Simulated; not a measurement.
# KF (Fm-3m): H_i (bond centre, by F), q = 0, part 2 of 2

Wanted: the geometry of H_i (bond centre, by F) at charge 0 in KF (Fm-3m), and the states that it brings. We take a cell of 54 host atoms with 1 H put in.

Plane-wave PAW DFT, PBEsol; relaxation and single points of a defect supercell.

So far: Set-up; Geometry, PBEsol.

### Step 3. Single point on the relaxed structure

Level of this step: plane-wave PAW DFT, PBEsol; single point of a neutral defect supercell on the structure relaxed with PBEsol; PAW set soft_1.

The relaxed structure is kept and the sampling changed to a 2×2×2 shifted mesh. This run also reports how far each state near the gap is spread, and the spin density at the nuclei.

The sampling is now a 2×2×2 shifted mesh.

File q0_M1.point/input.yaml:

```yaml
crystal:
  checkpoint: "../q0_M1.relax.run"
  host: checkpoint
basis:
  ecutwfc: 420
  xc_grid: 2
hamiltonian:
  xc: pbesol
  pseudopotentials: { kind: paw, paw: { folder: soft_1 }, xc_functional: pbe }
kpoints:
  mp_grid: { grid: [2, 2, 2], shift: [0.5, 0.5, 0.5] }
magnetization:
  spin_polarized: true
  initial_magnetization: 1
  spin_locking: { lock_magnetization: hard }
scf:
  occupations: { method: fermi_dirac, width: 0.01 }
  max_iter: 60
output:
  forces: true
  eigenvalues: true
  charged_corrections:
    epsilon: 2.02
    static_epsilon: 6.21
    defect_position: [0.416667, 0.583333, 0.583333]
  eigenstates: { localisation: true }
  populations: true
  efg: {}
checkpoint:
  read: "../q0_M1.relax.run"
  write: "../q0_M1.point.run"
  compress: false
  write_wavefunctions: false
  write_every: 100000
```

The run is started by

```sh
$ dft run input.yaml --threads 4 --pin off --max-ram 7536MiB --backend cpu --events-out ev --progress --plain --runs-dir out
```

Numbers of over 12 decimals in the logs are rounded to 6 here.

The log of the run:

```text
[...]
crystal.checkpoint: the structure is that of <dir>, a `relax` run, at its step 17: its result, under pbesol at a charge of 0 e; 55 atoms read, 0 with a starting moment; crystal.structure_sha256 for this input is
[...]
Crystal: 55 atoms, lattice volume = 1009.949 Å³
Basis set: ecut = 420 eV, 19795 PW (Γ), exchange–correlation on 160×160×160 points (8 copies of the dense FFT grid, shifted against one another)
Bands: 272, of which v1, the nominal top of the filled ones, is band 217 counted from 1 (216 counted from 0)
Symmetry: 1 space group operations
[...]
k-points: 4 of 8 (time reversal used)
[...]
Starting moments: Σ|m| = 1 μB on 55 of 55 sites; this step starts from the density that it was given
[...]
SCF iter   5: F=-62628.928201 eV  HF=-62628.928202 eV  |F-HF|=4.98e-9  |Δ(HF+E_count)|=   3.19e-8  Δρ=6.29e-7 (↑5.70e-7 ↓6.29e-7)  dr2=8.91e-9  dr2_m=4.97e-11  M=1.000 μB ∫|m|=1.038 μB  ethr=4.97e-12  ⟨swp⟩=3.1  Hψ=4690  notcnv=0
SCF 1 converged in 5 iterations: F = -62628.928201 eV  dr2 = 8.91e-9
[...]
SCF converged after 5 iterations
Magnetization: 1.0000 μB (217.0000 up, 216.0000 down)
Absolute magnetization: 1.0385 μB (∫|ρ↑−ρ↓|, with the PAW one-centre terms)
[...]
Per-site moments (μB) at R_I (Å): [(1.2830570273283666e-5, 1.090399), (0.00016781, 1.079231), (1.304042136638154e-5, 1.089993), [... 52 left out ...]
Free energy (F): -62628.928201 eV
[...]
Internal energy: -62628.928201 eV  (E = F + TS)
E sigma→0 (E₀):  -62628.928201 eV
Fermi energy:    4.503369 (↑ 5.524246, ↓ 3.690125) eV
[...]
--- Forces (eV/Å), atoms counted from 1 ---
  atom   1  K     -0.00003152     0.00008278    -0.00005352
  atom   2  F      0.00030169     0.00060717     0.00036447
  [... 9 atoms left out ...]
  atom  12  F      0.00242954    -0.00212007    -0.00205901
  [... 3 atoms left out ...]
  atom  16  F      0.00020456     0.00022926    -0.00007419
  [... 11 atoms left out ...]
  atom  28  F     -0.00323131    -0.00234734     0.00154012
  [... 1 atom left out ...]
  atom  30  F      0.00264728     0.00214482     0.00194550
  [... 2 atoms left out ...]
  atom  33  K      0.00013701     0.00123382    -0.00061853
  atom  34  F      0.00024250     0.00001495    -0.00021389
  atom  35  K      0.00294893     0.00006219    -0.00004919
  [... 11 atoms left out ...]
  atom  47  K     -0.00042816     0.00190385     0.00035541
  [... 3 atoms left out ...]
  atom  51  K      0.00012185     0.00058631    -0.00129394
  [... 3 atoms left out ...]
  atom  55  H     -0.00374970    -0.00493824     0.00529799
  max |Σ_I F_I| component: 1.36e-6 eV/Å
--- PAW observables at the nuclei: V_zz in 10²¹ V/m², potentials from the cell's mean, atoms counted from 1 ---
  [... 22 lines on atoms farther from the defect left out ...]
  atom  12  F  V_zz =    +0.700856   η = 0.0178   by run symmetry: allowed
            electrostatic potential = -736.193457 V   contact ρ = 3116.301260 e/Å³   contact ρ_s (e/Å³): all electrons +0.220642, valence +0.300870
  [... 6 lines on atoms farther from the defect left out ...]
  atom  16  F  V_zz =    -0.122125   η = 0.1653   by run symmetry: allowed
[...]
atom  28  F  V_zz =    +0.637357   η = 0.0083   by run symmetry: allowed
[...]
atom  30  F  V_zz =    +0.698812   η = 0.0197   by run symmetry: allowed
[...]
atom  33  K  V_zz =    -0.180053   η = 0.1174   by run symmetry: allowed
[...]
atom  34  F  V_zz =    -0.121968   η = 0.1522   by run symmetry: allowed
[...]
atom  35  K  V_zz =    -0.418300   η = 0.0380   by run symmetry: allowed
[...]
atom  47  K  V_zz =    -0.417383   η = 0.0156   by run symmetry: allowed
[...]
atom  51  K  V_zz =    -0.180843   η = 0.1120   by run symmetry: allowed
[...]
atom  55  H  V_zz =    +0.009937   η = 0.1841   by run symmetry: allowed
[...]
--- Band table (eV; the first three rows and the last of 8) ---
[...]
[... further k-points left out ...]
--- Löwdin populations: 55 sites ---
  site symbol       q [e]    m [muB]
     0      K      8.1432     0.0000
     1      F      7.7737     0.0002
  [... 9 atoms left out ...]
    11      F      7.7559     0.0338
  [... 3 atoms left out ...]
    15      F      7.7737     0.0002
  [... 11 atoms left out ...]
    27      F      7.7570     0.0319
  [... 1 atom left out ...]
    29      F      7.7559     0.0337
  [... 2 atoms left out ...]
    32      K      8.1431     0.0006
    33      F      7.7737     0.0002
    34      K      8.1460     0.0096
  [... 11 atoms left out ...]
    46      K      8.1460     0.0096
  [... 3 atoms left out ...]
    50      K      8.1431     0.0006
  [... 3 atoms left out ...]
    54      H      1.0553     0.8064
  spilling = 0.005195 (of n_electrons = 433.000000)
```

The job ended after 2.9 min (4 threads of Intel Xeon Platinum 8259CL at 2.50GHz (Skylake/Cascade Lake), shared host; peak memory 5.3 GiB; 10 min of CPU time).

Under PBEsol at a 2×2×2 shifted mesh the largest force component on this structure is 0.01 eV/Å.

States next to the filling edge at the first k-point, on the run's own zero (eigenstates.tsv). The participation number counts the atoms that a state is spread over, of 55; bands count from 0.

```csv
spin,band,energy (eV),occupation,participation,largest share on,share
down,210,1.434,1.00,14.1,F30,0.14
down,211,1.434,1.00,14.2,F28,0.14
down,212,1.435,1.00,12.6,F28,0.14
down,213,1.442,1.00,13.1,F30,0.17
down,214,1.479,1.00,18.6,F24,0.11
down,215,1.479,1.00,18.2,F28,0.13
down,216,5.895,0.00,2.2,H55,0.66
down,217,7.983,0.00,54.2,H55,0.02
down,218,9.233,0.00,53.5,F32,0.02
down,219,9.816,0.00,49.6,K25,0.03
down,220,9.816,0.00,49.6,K35,0.03
up,211,1.420,1.00,16.5,F4,0.12
up,212,1.421,1.00,15.9,F50,0.13
up,213,1.423,1.00,15.3,F28,0.12
up,214,1.462,1.00,25.6,F52,0.07
up,215,1.462,1.00,24.8,F28,0.07
up,216,3.099,1.00,3.3,H55,0.50
up,217,7.931,0.00,54.0,F4,0.02
up,218,9.221,0.00,53.7,F32,0.02
up,219,9.807,0.00,49.4,K25,0.03
up,220,9.808,0.00,49.4,K35,0.03
up,221,9.870,0.00,48.9,K3,0.04
```

Under PBEsol at the first k-point of a 2×2×2 shifted mesh, the highest filled state is spin up, spread over 3 of 55 atoms, and the lowest empty one, 2.80 eV above it, is spin down, spread over 2 of 55 atoms.

Löwdin populations of the atoms near the centre, and their excess over far atoms of the same element, which can also hold differences between inequivalent host sites (the log counts sites from 0):

```csv
atom,distance from the centre (Å),electrons,excess
F28,1.35,7.757,-0.017
K35,1.37,8.146,0.003
H55,1.86,1.055,-
F30,2.97,7.756,-0.018
F12,2.98,7.756,-0.018
K51,2.99,8.143,0.000
K33,3.00,8.143,0.000
F34,3.00,7.774,0.000
```

The largest moments in the atoms' spheres: H55 0.69, F24 0.04, F12 0.04, F30 0.04, F28 0.04, K25 0.01 μB.

Contact couplings A = (2/3) μ0 ge μB gN μN ρs / (2S h), for each element's most abundant magnetic isotope:

```csv
atom,isotope,distance from the centre (Å),contact spin density (e/Å³),A (MHz)
H55,1H,1.86,2.04,1350.4
F24,19F,3.99,0.222,138.4
F12,19F,2.98,0.221,137.6
F30,19F,2.97,0.220,137.1
F28,19F,1.35,0.207,128.9
K25,39K,4.04,0.237,7.3
K29,39K,3.02,0.230,7.1
K47,39K,3.01,0.230,7.1
K35,39K,1.37,0.229,7.1
F8,19F,5.46,9.8e-4,0.6
```

From the caveats of place-levels on the PBEsol run of this state at a 2×2×2 shifted mesh, each cut to its opening words:

- charge 0 (1 μB): its alignment with the host at atomic sites is doubtful: the cell is too small to show whether the defect's potential has decayed: take a larger one
- charge 0 (1 μB): flagged: stability check not made

### Step 4. Results

| Property | Result |
| --- | --- |
| charge | 0 |
| total moment | 1.00 μB, locked in the input |
| energy gained in the first finished relaxation of this state as set up | 3.94 eV, from the start as set up |
| largest displacement from the places given at the start | 1.86 Å |
| neighbours of H55 | F 2.33, F 2.33, F 2.33, F 2.35, K 2.38, K 2.39, K 2.39, K 2.39 Å |
| highest filled state at the first k-point | spin up, spread over 3 of 55 atoms |
| lowest empty state at the first k-point | 2.80 eV above it, spin down, spread over 2 of 55 atoms |
| largest moment in an atom's sphere | 0.69 μB on H55 |
| largest contact hyperfine coupling | 1350 MHz (1H, H55) |

In words: At charge 0 the cell relaxes by 3.94 eV from its start (a figure that depends in part on that start) in its first finished relaxation; after the last one (PBEsol) atoms stand up to 1.86 Å from the places given at the start; at the first k-point the highest filled state is spread over 3 of 55 atoms and the lowest empty one lies 2.80 eV above it. place-levels (PBEsol) holds charge 0 at 1 μB, and puts (+1/0) at 5.18 eV (no change of the lowest state) and (0/−1) at 4.19 eV (no change of the lowest state) above the valence top, with a gap of 6.15 eV. The energy fell by 3.944 eV from the randomly displaced start; against the sites as typed, H55 ends farthest off, by 1.86 Å, once the mean shift is taken out. H55 ends 1.86 Å from where it was put, so the defect's name tells the start alone. What this leaves open: PBEsol makes the gap too small and tends to spread out bound carriers.

[Logs are printed without paths, hosts, clocks, repeated set-up lines and the standing remarks that a program may print on its own settings, such as how far it seeks lower states.]

[Hosts, paths, dates, database ids (printed as entryN), source tags and the programs' standing remarks are cut or masked in the printed files.]

[A defect's name tells the site on which it was built; relaxed atoms can leave that site.]

[For some hosts the program warned that the k-mesh of the response run may be too coarse for force constants and the static dielectric constant; such warnings are not shown here.]
